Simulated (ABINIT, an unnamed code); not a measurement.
BeTe (F-43m), treated twice.

```xyz
2
Lattice="0.0000 2.8315 2.8315 2.8315 0.0000 2.8315 2.8315 2.8315 0.0000" Properties=species:S:1:pos:R:3 pbc="T T T"
Be    0.0000    0.0000    0.0000
Te    4.2472    4.2472    4.2472
```

The cell and positions are those that the Materials Project relaxed with its own functionals (PBE, PBE+U or r2SCAN), kept fixed. Spin-orbit coupling is left out unless a run names it.

The first (ABINIT, G0W0 on PBE, norm-conserving files, 6×6×6 mesh, 176 bands, screening to 212.2 eV, Godby-Needs plasmon pole) moved the gap on the mesh from 2.03 eV to 3.42 eV.

Q: What gap does the second give (ABINIT, G0W0 on PBE, norm-conserving files, 6×6×6 mesh, 417 bands, screening to 326.5 eV, Godby-Needs plasmon pole)?

3.48 eV, that is +0.06 eV from the first. More bands and a higher cutoff deepen the correlation part, unequally for the two edges.

In the G0W0 run levels were corrected at 2 k points alone, so a gap called «on the mesh» is the least over those, and an edge elsewhere would be missed.

The norm-conserving file of at least one element keeps a d shell over frozen s and p shells of the same row. Exchange with those shells is missing from the self-energy, an error of 0.3 to 0.9 eV in cases checked, whose sign depends on which edge lies on those atoms.

Wall times in the study that this comes from, which may hold more runs than are used here (ABINIT, PBE, BeTe, 2 atoms, k-mesh 6×6×6, cutoff 38 Ha), all on 8 MPI ranks of Arm Neoverse V2, shared host:

| run | bands | screening cutoff | frequencies | wall time |
| --- | --- | --- | --- | --- |
| SCF | – | – | – | 5.3 s |
| states at fixed density | 425 | – | – | 56 s |
| screening | 176 | 7.8 Ha | plasmon pole | 2.6 min |
| G0W0 self-energy | 176 | 7.8 Ha | plasmon pole | 23 s |
| screening | 417 | 12 Ha | plasmon pole | 17 min |
| G0W0 self-energy | 417 | 12 Ha | plasmon pole | 2.7 min |

Each time is that of one step. Some steps read the files of earlier runs, which need not all be listed here.

[Paths, hosts, dates, memory and timing lines, banners, echoed tables and standing remarks are left out of the program output.]

[Logs are printed without paths, hosts, clocks, repeated set-up lines and the standing remarks that a program may print on its own settings, such as how far it seeks lower states.]

[Runs of the session that timed out or met a known fault of the program may be left out.]

[Hosts, paths, dates, database ids (printed as entryN), source tags and the programs' standing remarks are cut or masked in the printed files.]

[G0W0 gaps are taken among the corrected bands and points alone; a level outside them can change the order at an edge.]

[Where the unnamed code stands beside ABINIT at settings called matched, ABINIT's density can come from a denser mesh and the files from another edition; pairs whose starting gaps differed by over 0.03 eV were left out, so agreement reads better than it is.]
